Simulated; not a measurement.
# V_Li (+1) in a 64-atom cell of LiTaF6 (R-3), part 2 of 2

One charge state (+1) of a vacancy in LiTaF6 (R-3), run in a cell of 64 host atoms with 1 Li taken out.

Plane-wave PAW DFT, PBEsol; relaxation and single points of a defect supercell at fixed charge in a uniform background.

So far: The structure; Geometry, PBEsol.

### 2. Geometry, PBEsol (continued)

Level of this step: plane-wave PAW DFT, PBEsol; relaxation of all atoms of a defect supercell at fixed charge in a uniform background.

Step by step:

```csv
step,energy less that of the first step (eV),largest force component (eV/Å)
1,0.0000,2.6926
2,-0.7730,1.0888
3,-0.9328,0.1014
4,-0.9382,0.0352
5,-0.9390,0.0037
```

The atoms that moved most (Å, from the sites as typed, ahead of the random displacement, the mean shift of all atoms taken out):

```csv
atom,dx,dy,dz,length
F6,-0.007,-0.041,-0.014,0.044
F3,0.007,0.040,0.013,0.043
F22,-0.027,-0.025,0.022,0.043
F19,0.027,0.025,-0.022,0.043
F46,-0.031,0.018,-0.019,0.040
F60,-0.031,0.012,-0.023,0.040
F43,0.030,-0.018,0.018,0.040
F63,0.030,-0.012,0.023,0.039
```

The largest force component ends at 0.0037 eV/Å, within the tolerance of 0.02 eV/Å. The energy fell by 0.94 eV, counted from the randomly displaced start.

Neighbours of the ideal centre at the end:

```csv
atom,distance (Å)
F31,2.049
F27,2.050
F26,2.052
F29,2.053
F30,2.059
F28,2.059
Ta18,3.924
Ta2,3.925
Ta49,3.927
Ta10,3.928
Ta57,3.933
Ta41,3.934
```

### 3. Single point

Defect states can disperse in a cell of this size, so the energy is taken again at a 2×2×2 shifted mesh, on the relaxed structure. This run also reports how far each state near the gap is spread, and the spin density at the nuclei.

The sampling is now a 2×2×2 shifted mesh.

qp1_M2.point/input.yaml reads:

```yaml
crystal:
  checkpoint: "../qp1_M2.relax_smeared.run"
  host: checkpoint
total_charge: 1
basis:
  ecutwfc: 420
  xc_grid: 2
hamiltonian:
  xc: pbesol
kpoints:
  mp_grid: { grid: [2, 2, 2], shift: [0.5, 0.5, 0.5] }
magnetization:
  spin_polarized: true
  initial_magnetization: 2
  spin_locking: { lock_magnetization: hard }
scf:
  occupations: { method: fermi_dirac, width: 0.01 }
  max_iter: 60
output:
  forces: true
  eigenvalues: true
  charged_corrections:
    epsilon: 2.05
    static_epsilon: 6.02
    defect_position: [0.25, 0.75, 0.75]
  eigenstates: { localisation: true }
  populations: true
  efg: {}
checkpoint:
  read: "../qp1_M2.relax_smeared.run"
  write: "../qp1_M2.point.run"
  compress: false
  write_wavefunctions: false
  write_every: 100000
```

Launch:

```console
$ dft run input.yaml --threads 4 --pin off --max-ram 7536MiB --backend cpu --events-out ev --progress --plain --runs-dir out
```

Numbers of over 12 decimals in the logs are rounded to 6 here.

The program printed:

```text
[...]
crystal.checkpoint: the structure is that of <dir>, a `relax` run, at its step 5: its result, under pbesol at a charge of 1 e; 63 atoms read, 0 with a starting moment; crystal.structure_sha256 for this input is
Ta: output.efg is read without spin–orbit coupling, which moves field gradients at and beside such atoms by some per cent and up to a factor of two; PAW files take it under magnetization.noncollinear and magnetization.spin_orbit
[...]
Crystal: 63 atoms, lattice volume = 974.976 Å³
Basis set: ecut = 420 eV, 19063 PW (Γ), exchange–correlation on 150×150×150 points (8 copies of the dense FFT grid, shifted against one another)
Bands: 294, of which v1, the nominal top of the filled ones, is band 230 counted from 1 (229 counted from 0)
Symmetry: 1 space group operations
[...]
k-points: 4 of 8 (time reversal used)
[...]
Stability of the state it starts from, as read at its close in the collinear treatment: not read negative (Ritz values of 1 − χ₀K, real part plus size of imaginary part, from 0.81 to 0.89, by its mixing steps under no symmetry); [...]
Starting moments: Σ|m| = 2 μB on 63 of 63 sites; this step starts from the density that it was given
[...]
iter 1 solved again at ethr=2.18e-5 eV; its pass at ethr=3.10e-3 eV (dr2=1.00e-1 eV) is discarded
[...]
SCF iter  16: F=-118359.022917 eV  HF=-118359.022917 eV  |F-HF|=1.47e-9  |Δ(HF+E_count)|=   1.27e-9  Δρ=5.39e-7 (↑2.32e-7 ↓5.39e-7)  dr2=4.64e-9  dr2_m=5.90e-10  M=2.000 μB ∫|m|=2.270 μB  ethr=6.26e-12  ⟨swp⟩=2.0  Hψ=3788  notcnv=0
SCF 1 converged in 16 iterations: F = -118359.022917 eV  dr2 = 4.64e-9
[...]
SCF converged after 16 iterations
[...]
Magnetization: 2.0000 μB (231.0000 up, 229.0000 down)
Absolute magnetization: 2.2703 μB (∫|ρ↑−ρ↓|, with the PAW one-centre terms)
[...]
Per-site moments (μB) at R_I (Å): [(-0.00027421, 0.835180), (-0.00551519, 0.773271), (0.038633, 0.788132), [... 60 left out ...]
Free energy (F): -118359.022917 eV
[...]
Internal energy: -118359.009906 eV  (E = F + TS)
E sigma→0 (E₀):  -118359.016411 eV
Entropy (-TS):   -0.013011 eV (-0.207 meV/atom)
Fermi energy:    -1.180211 (↑ 1.987844, ↓ -1.180211) eV
[...]
--- Forces (eV/Å), atoms counted from 1 ---
  atom   1  Li     0.00009096     0.00064159    -0.00029312
  atom   2  Ta    -0.00074064     0.00171653    -0.01076611
  [... 7 atoms left out ...]
  atom  10  Ta    -0.00143708     0.00052287     0.01167106
  [... 7 atoms left out ...]
  atom  18  Ta     0.00092089    -0.00092271     0.01084690
  [... 7 atoms left out ...]
  atom  26  F      0.01691165    -0.00936683     0.01821977
  atom  27  F     -0.01667023    -0.01030937     0.01763528
  atom  28  F     -0.00042228     0.01878292     0.01754473
  atom  29  F     -0.01637433     0.00899461    -0.01785617
  atom  30  F      0.01636737     0.01006237    -0.01760657
  atom  31  F      0.00002436    -0.01886520    -0.01738736
  [... 17 atoms left out ...]
  atom  49  Ta     0.00020513    -0.00009106    -0.01118016
  [... 14 atoms left out ...]
  max |Σ_I F_I| component: 2.20e-5 eV/Å
--- PAW observables at the nuclei: V_zz in 10²¹ V/m², potentials from the cell's mean, atoms counted from 1 ---
  [... 2 lines on atoms farther from the defect left out ...]
  atom   2  Ta V_zz =    -5.454309   η = 0.0278   by run symmetry: allowed
            electrostatic potential = -14477.913583 V   contact ρ = 8144226.140396 e/Å³   contact ρ_s (e/Å³): all electrons -0.303928, valence -0.309709
  [... 14 lines on atoms farther from the defect left out ...]
  atom  10  Ta V_zz =    -5.461491   η = 0.0284   by run symmetry: allowed
[...]
atom  18  Ta V_zz =    -5.464017   η = 0.0257   by run symmetry: allowed
[...]
atom  26  F  V_zz =    +0.386720   η = 0.1347   by run symmetry: allowed
[...]
atom  27  F  V_zz =    +0.393081   η = 0.1433   by run symmetry: allowed
[...]
atom  28  F  V_zz =    +0.391201   η = 0.1353   by run symmetry: allowed
[...]
atom  29  F  V_zz =    +0.387846   η = 0.1329   by run symmetry: allowed
[...]
atom  30  F  V_zz =    +0.391005   η = 0.1447   by run symmetry: allowed
[...]
atom  31  F  V_zz =    +0.393178   η = 0.1358   by run symmetry: allowed
[...]
atom  49  Ta V_zz =    -5.456801   η = 0.0282   by run symmetry: allowed
[...]
--- Charged-cell corrections in eV (Makov–Payne, q = +1.000 e, ε = 2.050 of the electrons, 6.020 with the ions) ---
[...]
E_corr1          = +1.023001  (monopole, q²α_M/2εL)
  F Makov-Payne    = n/a  (the rows are of the electrons' constant alone; dft place-levels tells what screens the charge)
[...]
--- Band table (eV; the first three rows and the last of 8) ---
[...]
[... further k-points left out ...]
--- Löwdin populations: 63 sites ---
  site symbol       q [e]    m [muB]
     0     Li      2.2385    -0.0006
     1     Ta     10.9072    -0.0194
  [... 7 atoms left out ...]
     9     Ta     10.9072    -0.0194
  [... 7 atoms left out ...]
    17     Ta     10.9072    -0.0194
  [... 7 atoms left out ...]
    25      F      7.3169     0.0930
    26      F      7.3170     0.0926
    27      F      7.3170     0.0926
    28      F      7.3169     0.0929
    29      F      7.3170     0.0926
    30      F      7.3170     0.0925
  [... 17 atoms left out ...]
    48     Ta     10.9072    -0.0194
  [... 14 atoms left out ...]
  spilling = 0.003739 (of n_electrons = 460.000000)
```

It took 4 min on 4 threads of Arm Neoverse V1, shared host; peak memory 5.4 GiB.

The column dr2 measures how far the density is from self-consistency, as an energy; F and HF (Harris–Foulkes) agree once it is small.

Under PBEsol at a 2×2×2 shifted mesh the largest force component on this structure is 0.02 eV/Å.

States next to the filling edge at the first k-point, on the run's own zero (eigenstates.tsv). The participation number counts the atoms that a state is spread over, of 63; bands count from 0.

```csv
spin,band,energy (eV),occupation,participation,largest share on,share
down,222,-1.284,1.00,26.5,F27,0.09
down,223,-1.283,1.00,26.3,F26,0.08
down,224,-1.253,1.00,35.9,F26,0.05
down,225,-1.194,0.80,23.7,F7,0.07
down,226,-1.194,0.80,23.8,F53,0.07
down,227,-1.190,0.72,29.8,F11,0.05
down,228,-1.115,0.00,24.1,F27,0.07
down,229,-1.115,0.00,24.6,F26,0.08
down,230,-1.110,0.00,30.7,F26,0.05
down,231,5.212,0.00,18.1,Ta33,0.11
down,232,5.221,0.00,14.4,Ta41,0.12
up,225,-1.258,1.00,25.8,F27,0.07
up,226,-1.258,1.00,25.8,F26,0.06
up,227,-1.256,1.00,36.4,F26,0.04
up,228,-1.241,1.00,23.6,F4,0.07
up,229,-1.241,1.00,23.6,F44,0.07
up,230,-1.235,1.00,33.5,F21,0.04
up,231,5.209,0.00,18.1,Ta33,0.11
up,232,5.218,0.00,14.5,Ta41,0.12
up,233,5.218,0.00,14.3,Ta33,0.12
up,234,5.227,0.00,15.7,Ta2,0.10
up,235,5.276,0.00,14.9,Ta49,0.10
```

Valence electrons by atom (Löwdin), nearest atoms first, with the excess over far atoms of the same element, which can also hold differences between inequivalent host sites (the log counts sites from 0):

```csv
atom,distance from the centre (Å),electrons,excess
F31,2.05,7.317,-0.102
F27,2.05,7.317,-0.102
F26,2.05,7.317,-0.102
F29,2.05,7.317,-0.102
F30,2.06,7.317,-0.102
F28,2.06,7.317,-0.102
Ta18,3.92,10.907,0.001
Ta2,3.92,10.907,0.001
```

The largest moments in the atoms' spheres: F26 0.08, F29 0.08, F28 0.08, F30 0.08, F27 0.08, F31 0.08 μB.

Isotropic hyperfine couplings from the contact spin densities (Fermi contact term with core polarisation, no dipolar part), the largest:

```csv
atom,isotope,distance from the centre (Å),contact spin density (e/Å³),A (MHz)
Ta10,181Ta,3.93,-0.304,-12.2
Ta49,181Ta,3.93,-0.304,-12.2
Ta57,181Ta,3.93,-0.304,-12.2
Ta41,181Ta,3.93,-0.304,-12.2
Ta18,181Ta,3.92,-0.304,-12.2
Ta2,181Ta,3.92,-0.304,-12.2
Ta33,181Ta,6.81,-0.110,-4.4
Ta25,181Ta,6.81,-0.110,-4.4
F26,19F,2.05,0.00972,3.0
F29,19F,2.05,0.00970,3.0
```

From the caveats of place-levels on the PBEsol run of this state at a 2×2×2 shifted mesh, each cut to its opening words:

- charge +1 (2 μB): it parts from the run at its places by a charge that spreads by about 4.4 Å along one vector (1.6 Å or more is wide), by its potential at epsilon 2.05, taken [...]
- charge +1 (2 μB): a band-filling correction moves a carrier to the host's band edge, which changes its energy by -0.218 eV

### 4. Summary of results

```json
{"charge": "+1", "total moment": "2.00 μB, locked in the input", "energy gained in the first finished relaxation of this state as set up": "0.94 eV, from the randomly displaced start", "largest displacement from the ideal sites": "0.04 Å", "atoms nearest to the centre": "F 2.05, F 2.05, F 2.05, F 2.05, F 2.06, F 2.06 Å", "states at the filling edge": "filled in part", "largest moment in an atom's sphere": "0.08 μB on F26; 5 others come within a tenth of that"}
```

What this shows: At charge +1 the cell relaxes by 0.94 eV from its start (a figure that depends in part on that start) in its first finished relaxation; after the last one (PBEsol) atoms stand up to 0.04 Å from the ideal sites. place-levels (PBEsol) holds charge +1 at 2 μB (lowest) and 0 μB (0.03 eV over the lowest), and puts (+1/0) at 0.00 eV (with band filling) above the valence top, with a gap of 6.35 eV. The energy fell by 0.939 eV from the randomly displaced start; against the sites as typed, F6 ends farthest off, by 0.04 Å, once the mean shift is taken out. Against a neutral run at the same places, place-levels reads the difference in charge as wide (4.39 Å where it is widest against the cell, wide from 1.57 Å); the carrier so read can be that of either run. Under PBEsol at a 2×2×2 shifted mesh, some levels at the filling edge are filled in part, under a smearing of 0.01 eV. Under PBEsol at a 2×2×2 shifted mesh, the place-levels run that reads this state adds a band-filling term of -0.22 eV, which it does where it finds carriers beyond a band edge of the host. Under PBEsol the spin or a carrier reads as spread out; as far as it is, those hyperfine couplings shrink as the cell grows and aren't those of a centre alone. Fixed occupations did not converge here, and a width of 0.01 eV did. Keep in mind: PBEsol makes the gap too small and tends to spread out bound carriers; spin–orbit coupling, which can matter with heavy atoms, is left out.

[Logs are printed without paths, hosts, clocks, repeated set-up lines and the standing remarks that a program may print on its own settings, such as how far it seeks lower states.]

[Hosts, paths, dates, database ids (printed as entryN), source tags and the programs' standing remarks are cut or masked in the printed files.]

[A defect's name tells the site on which it was built; relaxed atoms can leave that site.]

[For some hosts the program warned that the k-mesh of the response run may be too coarse for force constants and the static dielectric constant; such warnings are not shown here.]
